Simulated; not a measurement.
# MnAu2: parallel and opposed starts

Aim: find out whether MnAu2 carries moments, and which collinear order costs least.

Method: PBEsol; plane-wave spin-polarised DFT, collinear, PAW, self-consistent single point; PAW set soft_1.

### Step 1. Set-up

Symmetry: I4/mmm, No. 139, tetragonal system. The conventional cell has a = 3.388 Å, b = 3.388 Å, c = 8.755 Å, α = 90.00°, β = 90.00°, γ = 90.00°. Mn has 10 Au at 2.78 to 2.97 Å nearest. Au has 5 Mn at 2.78 to 2.97 Å and 5 Au at 2.81 to 2.86 Å nearest. Farther neighbours are not listed.

### Step 2. Run 1 (ferro +)

A self-consistent run from these starting moments shows which magnetic state they lead to.

All moments start parallel, the simplest order.

Contents of input.yaml:

```yaml
crystal:
  lattice:
    - [-1.6941179184, 1.6941179184, 4.3776572986]
    - [1.6941179184, -1.6941179184, 4.3776572986]
    - [1.6941179184, 1.6941179184, -4.3776572986]
  atoms:
    - { symbol: Mn, position: [0.0, 0.0, 0.0], spin: 3.5 }
    - { symbol: Au, position: [0.66032778, 0.66032778, 0.0] }
    - { symbol: Au, position: [0.33967222, 0.33967222, 0.0] }
magnetization:
  spin_polarized: true
kpoints:
  mp_grid: { grid: [16, 16, 16] }
hamiltonian:
  xc: pbesol
  pseudopotentials: { kind: paw, paw: { folder: soft_1 }, xc_functional: pbe }
scf:
  occupations: { method: fermi_dirac, width: 0.1 }
  lower_state_search: "off"
checkpoint:
  write: ground.run
  compress: false
  write_wavefunctions: false
  write_every: 100000
```

Launch:

```console
$ dft run input.yaml --threads 4 --pin off --max-ram 8192MiB --backend cpu --events-out ev --progress --plain --runs-dir out
```

Numbers of over 12 decimals in the logs are rounded to 6 here.

The program printed:

```text
basis.fft_grid_basis auto: the FFT boxes are laid along the combinations [[1, 0, 1], [0, 1, 1], [0, 0, 1]] of the cell's own vectors, 3.388, 3.388 and 4.990 Å long. The dense box has 24×24×36 points. Along the cell's own vectors, as sized, it would have 36×36×36, 2.25 times as many. Of the 16 symmetry operations that the crystal satisfies within crystal.symmetry.tolerance (time reversal apart; of a slab, those that k [...]
Engine: dft, aarch64-unknown-linux-gnu
Pseudopotentials: kind: paw
Pseudopotential: Mn, paw, valence charge 15, recommended cutoff 420 eV (normal), soft_1/Mn.paw
Pseudopotential: Au, paw, valence charge 19, recommended cutoff 420 eV (normal), soft_1/Au.paw
Functional definition: PBEsol
  exchange = pbesol_x
  correlation = pbesol_c
Crystal: 3 atoms, lattice volume = 50.256 Å³
Basis set: ecut = 420 eV, 991 PW (Γ), FFT grids on a1+a3, a2+a3, a3
Bands: 34, of which v1, the nominal top of the filled ones, is band 27 counted from 1 (26 counted from 0)
Symmetry: 16 space group operations
Space group: I4/mmm (ITA 139), of the structure as read, at distance tolerance 3.7e-5 Å
Magnetic group: BNS 139.531 (UNI 1191), of the structure as read, at distance tolerance 3.7e-5 Å
k-points: 349 of 4096
Non-local potential: Mn, projectors of the file, l = 0: 3, l = 1: 2, l = 2: 3, l = 3: 1
Non-local potential: Au, projectors of the file, l = 0: 3, l = 1: 2, l = 2: 2, l = 3: 1
PAW form: soft (Blöchl's): semilocal exchange-correlation on the pseudo side does not see the compensation charge
PAW frozen core: Mn, regenerated for the run's functional, and the local potential with it (the file was generated under x = pbe(κ = 0.804, μ = 0.219515), c = pbe(β = 0.066725))
PAW frozen core: Au, regenerated for the run's functional, and the local potential with it (the file was generated under x = pbe(κ = 0.804, μ = 0.219515), c = pbe(β = 0.066725))
PAW one-centre angular grid: Mn, 590 points (default); XC on 64 Gauss nodes
PAW one-centre angular grid: Au, 590 points (default); XC on 64 Gauss nodes
Initial density: superposition of atomic densities (chi_scale 0.1, normalization cell, long waves kept (reshape's long-wave potential 0.00 eV rms))
Starting moments: Σ|m| = 3.5 μB on 1 of 3 sites
Initial wavefunctions: pseudopotential atomic-orbital guess
Functional: x = pbesol(κ = 0.804, μ = 0.123457), c = pbesol(β = 0.046)
SCF iter   1: F=—  HF=-29902.799612 eV  |F-HF|=—  |Δ(HF+E_count)|=         —  Δρ=4.21e-1 (↑1.75e-1 ↓4.21e-1)  dr2=2.41e2  dr2_m=9.94e0  M=0.480 μB ∫|m|=0.568 μB  β_m=0.30  ethr=3.10e-3  ⟨swp⟩=5.0  Hψ=78722  notcnv=0
preconditioner: auto → Kerker (q_TF=auto, 2.753 Å⁻¹)  [metal: Δε(μ)=0.000 eV  Ē_g=8.345 eV  σ=0.100 eV  W_gap=0.00  n_scr=14 (ndim 8)  ℏωp=28.2 eV  f_vac=0.000  D(μ)=4.94/eV (n_scr^D=76)]
spin=Collinear: Kerker preconditioning applied to the charge; magnetization (m = ρ↑ − ρ↓) channel mixes plain (no charge-response kernel on spin).
SCF iter   2: F=—  HF=-29891.433947 eV  |F-HF|=—  |Δ(HF+E_count)|=    1.14e1  Δρ=1.58e-1 (↑1.58e-1 ↓1.08e-1)  dr2=2.59e1  dr2_m=3.18e-1  M=3.418 μB ∫|m|=3.464 μB  β_m=0.30  ethr=3.10e-3  ⟨swp⟩=4.0  Hψ=61037  notcnv=0  defer=491
SCF iter   3: F=—  HF=-29886.990826 eV  |F-HF|=—  |Δ(HF+E_count)|=    4.44e0  Δρ=6.40e-2 (↑2.56e-2 ↓6.40e-2)  dr2=2.33e0  dr2_m=2.96e-1  M=3.805 μB ∫|m|=3.945 μB  β_m=0.30  ethr=3.10e-3  ⟨swp⟩=3.2  Hψ=55710  notcnv=0  defer=321
SCF iter   4: F=—  HF=-29886.684610 eV  |F-HF|=—  |Δ(HF+E_count)|=   3.06e-1  Δρ=4.96e-2 (↑4.96e-2 ↓1.47e-2)  dr2=1.76e0  dr2_m=3.54e-1  M=3.788 μB ∫|m|=3.950 μB  β_m=0.30  ethr=3.10e-3  ⟨swp⟩=2.6  Hψ=52188  notcnv=0  defer=405
SCF iter   5: F=—  HF=-29886.596569 eV  |F-HF|=—  |Δ(HF+E_count)|=   8.80e-2  Δρ=4.27e-2 (↑1.10e-2 ↓4.27e-2)  dr2=7.62e-1  dr2_m=2.60e-1  M=3.932 μB ∫|m|=4.114 μB  β_m=0.30  ethr=3.10e-3  ⟨swp⟩=2.6  Hψ=36242  notcnv=0  defer=441
SCF iter   6: F=—  HF=-29886.611203 eV  |F-HF|=—  |Δ(HF+E_count)|=   1.46e-2  Δρ=3.38e-2 (↑1.03e-2 ↓3.38e-2)  dr2=5.70e-1  dr2_m=1.87e-1  M=3.969 μB ∫|m|=4.165 μB  β_m=0.30  ethr=1.44e-3  ⟨swp⟩=2.0  Hψ=33600  notcnv=0  defer=407
SCF iter   7: F=—  HF=-29886.548291 eV  |F-HF|=—  |Δ(HF+E_count)|=   6.29e-2  Δρ=1.70e-2 (↑1.65e-2 ↓1.70e-2)  dr2=2.59e-3  dr2_m=1.28e-1  M=3.975 μB ∫|m|=4.187 μB  β_m=0.30  ethr=1.07e-3  ⟨swp⟩=2.2  Hψ=29457  notcnv=0  defer=408
Mixer restart at iter 7: flushing history
spin-set hold released at iteration 7 (the charge has settled, or the pull on large starting moments outlasts its swing): the magnetisation degrees of freedom join the quasi-Newton model from the next iteration; the mixer history was flushed
SCF iter   8: F=—  HF=-29886.561322 eV  |F-HF|=—  |Δ(HF+E_count)|=   1.30e-2  Δρ=1.31e-2 (↑1.31e-2 ↓1.28e-2)  dr2=1.32e-3  dr2_m=7.67e-2  M=3.988 μB ∫|m|=4.209 μB  β_m=0.64  ethr=4.89e-6  ⟨swp⟩=2.0  Hψ=38242  notcnv=0  defer=402
SCF iter   9: F=—  HF=-29886.580030 eV  |F-HF|=—  |Δ(HF+E_count)|=   1.87e-2  Δρ=1.56e-3 (↑1.56e-3 ↓1.11e-3)  dr2=3.83e-3  dr2_m=6.71e-5  M=4.029 μB ∫|m|=4.282 μB  β_m=0.54  ethr=2.49e-6  ⟨swp⟩=2.2  Hψ=45288  notcnv=0  defer=402
SCF iter  10: F=—  HF=-29886.579403 eV  |F-HF|=—  |Δ(HF+E_count)|=   6.27e-4  Δρ=3.31e-4 (↑3.15e-4 ↓3.31e-4)  dr2=1.46e-4  dr2_m=9.01e-6  M=4.028 μB ∫|m|=4.281 μB  β_m=0.71  ethr=2.49e-6  ⟨swp⟩=2.0  Hψ=38401  notcnv=0  defer=402
SCF iter  11: F=—  HF=-29886.579392 eV  |F-HF|=—  |Δ(HF+E_count)|=   1.15e-5  Δρ=1.29e-4 (↑1.14e-4 ↓1.29e-4)  dr2=3.49e-5  dr2_m=1.17e-6  M=4.028 μB ∫|m|=4.282 μB  β_m=0.80  ethr=2.76e-7  ⟨swp⟩=2.2  Hψ=34309  notcnv=0  defer=402
SCF iter  12: F=—  HF=-29886.579380 eV  |F-HF|=—  |Δ(HF+E_count)|=   1.12e-5  Δρ=4.55e-5 (↑3.92e-5 ↓4.55e-5)  dr2=4.86e-6  dr2_m=5.29e-8  M=4.027 μB ∫|m|=4.282 μB  β_m=0.88  ethr=6.58e-8  ⟨swp⟩=1.8  Hψ=26039  notcnv=0  defer=402
SCF iter  13: F=—  HF=-29886.579380 eV  |F-HF|=—  |Δ(HF+E_count)|=   8.24e-7  Δρ=2.06e-5 (↑2.06e-5 ↓1.07e-5)  dr2=5.77e-7  dr2_m=3.12e-8  M=4.027 μB ∫|m|=4.282 μB  β_m=0.94  ethr=9.16e-9  ⟨swp⟩=2.4  Hψ=36840  notcnv=0  defer=402
SCF iter  14: F=—  HF=-29886.579380 eV  |F-HF|=—  |Δ(HF+E_count)|=   6.48e-8  Δρ=7.87e-6 (↑7.87e-6 ↓7.29e-6)  dr2=1.20e-7  dr2_m=5.01e-10  M=4.027 μB ∫|m|=4.282 μB  β_m=0.97  ethr=1.09e-9  ⟨swp⟩=2.0  Hψ=27362  notcnv=0  defer=402
SCF iter  15: F=-29886.579380 eV  HF=-29886.579380 eV  |F-HF|=5.24e-9  |Δ(HF+E_count)|=   1.35e-8  Δρ=1.71e-6 (↑1.71e-6 ↓1.09e-6)  dr2=4.30e-9  dr2_m=7.56e-11  M=4.027 μB ∫|m|=4.282 μB  ethr=1.89e-10  ⟨swp⟩=5.2  Hψ=55717  notcnv=0
SCF 1 converged in 15 iterations: F = -29886.579380 eV  dr2 = 4.30e-9
  greatest PAW one-centre occupation: 1.001 electrons in one spin orbital (limit 2), on the Au atom at site 2 (counted from 0), in its partial waves of l = 0
SCF converged after 15 iterations
Magnetization: 4.0274 μB (28.5137 up, 24.4863 down)
Absolute magnetization: 4.2854 μB (∫|ρ↑−ρ↓|, with the PAW one-centre terms)
Spin contamination: 0.1829 ħ² per cell (⟨S²⟩ above its minimum at these occupations)
Per-site moments (μB) at R_I (Å): [(3.874760, 1.145421), (0.052544, 1.145421), (0.052544, 1.145421)]
Free energy (F): -29886.579380 eV
Harris-Foulkes:  -29886.579380 eV  (|F-HF|=5.24e-9)
Internal energy: -29886.545439 eV  (E = F + TS)
E sigma→0 (E₀):  -29886.562409 eV
Entropy (-TS):   -0.033941 eV (-11.314 meV/atom)
Fermi energy:    18.084254 eV
--- Per-component energies (eV) ---
  E_band       = -711.523531
  E_kinetic    = 1467.401660
  E_local      = -5671.214401  (includes V_loc(G=0)·N_el)
  E_nonlocal   = 665.458063
  E_hartree    = 2316.544710
  E_xc         = -534.782920
  E_vxc        = -658.836436  (∫ρ·V_xc dr)
  E_paw        = -20479.919462  (= ΣΔE_a)
  E_vpaw       = -1147.423432  (= ΣTr[D̂ρ^β])
  E_aug_tail   = 0.003333  (compensation charges beyond the density's cutoff)
  E_ewald      = -7650.825126
  E_core_change = 0.788705  (= ΣΔE_core)
  E_smearing   = -0.033941  (= −TS)
  E_closure    = 0.000000  (closes the sum)
  Σ components = -29886.579380   (vs F -29886.579380, Δ=0.00e0)
```

Wall time 24 s (4 threads of Arm Neoverse V1, shared host); peak memory 0.93 GiB.

Site moment by atom:

```
atom  site moment (μB)
 Mn1              3.87
 Au2              0.05
 Au3              0.05
```

The run ends ferromagnetic, with moments up to 3.87 μB.

### Step 3. Order 2, typed as antiferro q=(0,0,1/2) +−

Wavevectors q are in fractions of the reciprocal vectors of the first cell as typed.

Now an order with opposed moments, at the same cutoff and smearing.

The cell is doubled to 6 atoms to hold this order.

input.yaml, the sections that differ from step 2:

```yaml
crystal:
  lattice:
    - [-1.6941179184, 1.6941179184, 4.3776572986]
    - [1.6941179184, -1.6941179184, 4.3776572986]
    - [3.3882358368, 3.3882358368, -8.7553145972]
  atoms:
    - { symbol: Mn, position: [0.0, 0.0, 0.0], spin: 3.5 }
    - { symbol: Mn, position: [0.0, 0.0, 0.5], spin: -3.5 }
    - { symbol: Au, position: [0.66032778, 0.66032778, 0.0] }
    - { symbol: Au, position: [0.66032778, 0.66032778, 0.5] }
    - { symbol: Au, position: [0.33967222, 0.33967222, 0.0] }
    - { symbol: Au, position: [0.33967222, 0.33967222, 0.5] }
kpoints:
  mp_grid: { grid: [16, 16, 8] }
# magnetization, hamiltonian, scf, checkpoint: as in step 2
```

The program printed:

```text
[...]
Crystal: 6 atoms, lattice volume = 100.512 Å³
Basis set: ecut = 420 eV, 1963 PW (Γ), FFT grids on a1+a2+a3, a2, −a1+a2
Bands: 68, of which v1, the nominal top of the filled ones, is band 53 counted from 1 (52 counted from 0)
Symmetry: 8 space group operations
[...]
k-points: 333 of 2048
[...]
Starting moments: Σ|m| = 7 μB on 2 of 6 sites
Starting magnetic order: antiferromagnet; a translation exchanges its spin sublattices: spin-degenerate at every k-point
[...]
SCF iter   1: F=—  HF=-59805.619101 eV  |F-HF|=—  |Δ(HF+E_count)|=         —  Δρ=3.22e-1 (↑3.22e-1 ↓3.22e-1)  dr2=4.82e2  dr2_m=1.98e1  M=0.000 μB ∫|m|=1.112 μB  β_m=0.30  ethr=3.10e-3  ⟨swp⟩=4.6  Hψ=69640  notcnv=0  defer=512
[...]
SCF iter  13: F=-59772.846929 eV  HF=-59772.846929 eV  |F-HF|=1.40e-8  |Δ(HF+E_count)|=   3.42e-8  Δρ=1.48e-6 (↑1.48e-6 ↓1.48e-6)  dr2=1.32e-8  dr2_m=5.51e-11  M=0.000 μB ∫|m|=8.442 μB  ethr=9.43e-11  ⟨swp⟩=2.0  Hψ=40505  notcnv=0
SCF 1 converged in 13 iterations: F = -59772.846929 eV  dr2 = 1.32e-8
[...]
SCF converged after 13 iterations
Magnetization: 0.0000 μB (53.0000 up, 53.0000 down)
Absolute magnetization: 8.4600 μB (∫|ρ↑−ρ↓|, with the PAW one-centre terms)
[...]
Per-site moments (μB) at R_I (Å): [(3.919285, 1.145421), (-3.919285, 1.145421), (-0.00126415, 1.145421), (0.00126415, 1.145421), (-0.00126415, 1.145421), (0.00126415, 1.145421)]
Free energy (F): -59772.846929 eV
[...]
Internal energy: -59772.730479 eV  (E = F + TS)
E sigma→0 (E₀):  -59772.788704 eV
Entropy (-TS):   -0.116450 eV (-19.408 meV/atom)
Fermi energy:    18.141307 eV
[...]
```

It took 46 s on 4 threads; peak memory 2.3 GiB; 3 min of CPU time.

Site moment by atom:

```
atom  site moment (μB)
 Mn1              3.92
 Mn2             -3.92
 Au3              0.00
 Au4              0.00
 Au5              0.00
 Au6              0.00
```

The run ends antiferromagnetic, with moments up to 3.92 μB, 52.0 meV an atom above the first run in free energy.

### Step 4. Start 3: antiferro q=(1/2,1/2,1/2) +−

The density is converged from the given moments; the state reached depends on that start.

This order needs a doubled cell of 6 atoms.

This run holds the same structure in another cell (a 4.990 → 9.981 Å, b 4.990 → 8.755 Å, c 9.981 → 3.388 Å, α 140.3 → 90.0°, β 140.3 → 70.2°, γ 57.4 → 28.7°).

input.yaml, the sections that differ from step 3:

```yaml
crystal:
  lattice:
    - [-3.3882358368, 3.3882358368, 8.7553145972]
    - [0.0, 0.0, 8.7553145972]
    - [0.0, 3.3882358368, 0.0]
  atoms:
    - { symbol: Mn, position: [0.0, 0.0, 0.0], spin: 3.5 }
    - { symbol: Mn, position: [0.5, 0.0, 0.0], spin: -3.5 }
    - { symbol: Au, position: [0.0, 0.66032778, 0.0] }
    - { symbol: Au, position: [0.5, 0.66032778, 0.0] }
    - { symbol: Au, position: [0.0, 0.33967222, 0.0] }
    - { symbol: Au, position: [0.5, 0.33967222, 0.0] }
kpoints:
  mp_grid: { grid: [8, 16, 16] }
# magnetization, hamiltonian, scf, checkpoint: as in step 3
```

The program printed:

```text
[...]
Crystal: 6 atoms, lattice volume = 100.512 Å³
Basis set: ecut = 420 eV, 1969 PW (Γ), FFT grids on a1−a2−a3, a2, a3
Bands: 68, of which v1, the nominal top of the filled ones, is band 53 counted from 1 (52 counted from 0)
Symmetry: 16 space group operations
[...]
k-points: 205 of 2048
[...]
Starting moments: Σ|m| = 7 μB on 2 of 6 sites
[...]
Per-site moments (μB) at R_I (Å): [(3.944587, 1.145421), (-3.944587, 1.145421), (-0.055983, 1.145421), (0.055983, 1.145421), (-0.055983, 1.145421), (0.055983, 1.145421)]
Free energy (F): -59772.996606 eV
[...]
Internal energy: -59772.905938 eV  (E = F + TS)
E sigma→0 (E₀):  -59772.951272 eV
Entropy (-TS):   -0.090669 eV (-15.111 meV/atom)
Fermi energy:    18.203787 eV
[...]
[key lines of the parts left out:]
SCF converged after 13 iterations
Magnetization: 0.0000 μB (53.0000 up, 53.0000 down)
```

It took 27 s on 4 threads; peak memory 1.6 GiB.

Site moment by atom:

```
atom  site moment (μB)
 Mn1              3.94
 Mn2             -3.94
 Au3             -0.06
 Au4              0.06
 Au5             -0.06
 Au6              0.06
```

The run ends antiferromagnetic, with moments up to 3.94 μB, 27.0 meV an atom above the first run in free energy.

### Step 5. Run 4 (antiferro q=(0,1/2,0) +−)

The cell is doubled to 6 atoms to hold this order.

This run holds the same structure in another cell (a 9.981 → 4.990 Å, b 8.755 → 9.981 Å, c 3.388 → 4.990 Å, α 90.0 → 140.3°, β 70.2 → 140.3°, γ 28.7 → 57.4°).

input.yaml, the sections that differ from step 4:

```yaml
crystal:
  lattice:
    - [-1.6941179184, 1.6941179184, 4.3776572986]
    - [3.3882358368, -3.3882358368, 8.7553145972]
    - [1.6941179184, 1.6941179184, -4.3776572986]
  atoms:
    - { symbol: Mn, position: [0.0, 0.0, 0.0], spin: 3.5 }
    - { symbol: Mn, position: [0.0, 0.5, 0.0], spin: -3.5 }
    - { symbol: Au, position: [0.66032778, 0.33016389, 0.0] }
    - { symbol: Au, position: [0.66032778, 0.83016389, 0.0] }
    - { symbol: Au, position: [0.33967222, 0.16983611, 0.0] }
    - { symbol: Au, position: [0.33967222, 0.66983611, 0.0] }
kpoints:
  mp_grid: { grid: [16, 8, 16] }
# magnetization, hamiltonian, scf, checkpoint: as in step 4
```

The program printed:

```text
[...]
Crystal: 6 atoms, lattice volume = 100.512 Å³
Basis set: ecut = 420 eV, 1975 PW (Γ), FFT grids on a1+a3, a2+2a3, a3
Bands: 68, of which v1, the nominal top of the filled ones, is band 53 counted from 1 (52 counted from 0)
Symmetry: 4 space group operations
[...]
k-points: 554 of 2048
[...]
Starting moments: Σ|m| = 7 μB on 2 of 6 sites
[...]
Per-site moments (μB) at R_I (Å): [(3.910447, 1.145421), (-3.910447, 1.145421), (-0.018336, 1.145421), (0.018336, 1.145421), (0.018336, 1.145421), (-0.018336, 1.145421)]
Free energy (F): -59772.904676 eV
[...]
Internal energy: -59772.793810 eV  (E = F + TS)
E sigma→0 (E₀):  -59772.849243 eV
Entropy (-TS):   -0.110866 eV (-18.478 meV/atom)
Fermi energy:    18.202202 eV
[...]
[key lines of the parts left out:]
SCF converged after 13 iterations
Magnetization: 0.0000 μB (53.0000 up, 53.0000 down)
```

The job ended after 75 s (4 threads; peak memory 3.5 GiB).

The run ends antiferromagnetic, with moments up to 3.91 μB, 42.3 meV an atom above the first run in free energy.

### Step 6. Energies of the orders

Lowest of the starts tried; no proof of the ground state. Ranking, by row:

```
                 typed order        final state  order kept  energy over the lowest (meV an atom)  energy (meV a magnetic atom)  largest moment (μB)  net moment (μB a cell)  atoms
                     ferro +      ferromagnetic         yes                                     0                             0                3.875                   4.027      3
antiferro q=(1/2,1/2,1/2) +-  antiferromagnetic         yes                                 27.03                         81.08                3.945                       0      6
    antiferro q=(0,1/2,0) +-  antiferromagnetic         yes                                 42.35                           127                 3.91                       0      6
    antiferro q=(0,0,1/2) +-  antiferromagnetic         yes                                 51.97                         155.9                3.919                       0      6
```

### Step 7. Check by the couplings

Couplings from a run on the lowest state (constrained moments), the nearest shells, then any above a tenth of the largest J:

```
 pair  distance (Å)  mean J (meV)  range within the shell (meV)
Mn–Mn          3.39          10.1                             0
Mn–Mn          4.79          2.74                             0
Mn–Mn          4.99          5.35                             0
Mn–Mn          6.78        -0.538                             0
Mn–Mn          6.92          0.56                             0
Mn–Mn          7.58       -0.0798                             0
Mn–Mn          8.42         -1.60                             0
Mn–Mn          8.76         -1.73                             0
```

With E = −Σ J e·e over ordered pairs, summed pair by pair out to 11.07 Å, the orders cost (meV a magnetic atom):

```
                 typed order  self-consistent  from the couplings
                     ferro +              0.0                 0.0
antiferro q=(1/2,1/2,1/2) +-             81.1                78.5
    antiferro q=(0,1/2,0) +-            127.0                99.4
    antiferro q=(0,0,1/2) +-            155.9               121.5
```

### Step 8. Outcome

```
lowest state found                : ferromagnetic (typed ferro +)
largest site moment in that state : 3.87 μB
net moment a cell in that state   : 4.03 μB
next state                        : antiferromagnetic, 81.1 meV a magnetic atom higher
```

Of the runs that finished, the ferromagnetic state from the start «ferro +» lies lowest, with moments up to 3.87 μB, 81 meV a magnetic atom below the next, an antiferromagnetic state. The moments on Mn change by no more than 2 % between the orders, so they keep their size. The couplings rank the orders as the self-consistent runs do; the largest miss is 34.4 meV, on an order at 156 meV.

Caveats: Only free energies at a smearing of 0.1 eV are compared; with states at the Fermi level the differences shift at zero width. Only 4 distinct end states were reached, which is no proof of the ground state: further patterns and wavevectors are not in the ranking. The cell is a computed entry of a database, at its computed volume; whether it is the phase that this substance takes at low temperature was not checked, so the results belong to this structure alone. The program's own search for lower states was off in the run that this rests on.

[Logs and program files are shortened in this print: banners, set-up blocks, solver, clock and traceback lines can be left out without a mark of their own.]

[Logs are printed without paths, hosts, clocks, repeated set-up lines and the standing remarks that a program may print on its own settings, such as how far it seeks lower states.]

[Hosts, paths, dates, database ids (printed as entryN), source tags and the programs' standing remarks are cut or masked in the printed files.]

[Where a cell is said to come from a database of computed structures, the database is the Materials Project.]
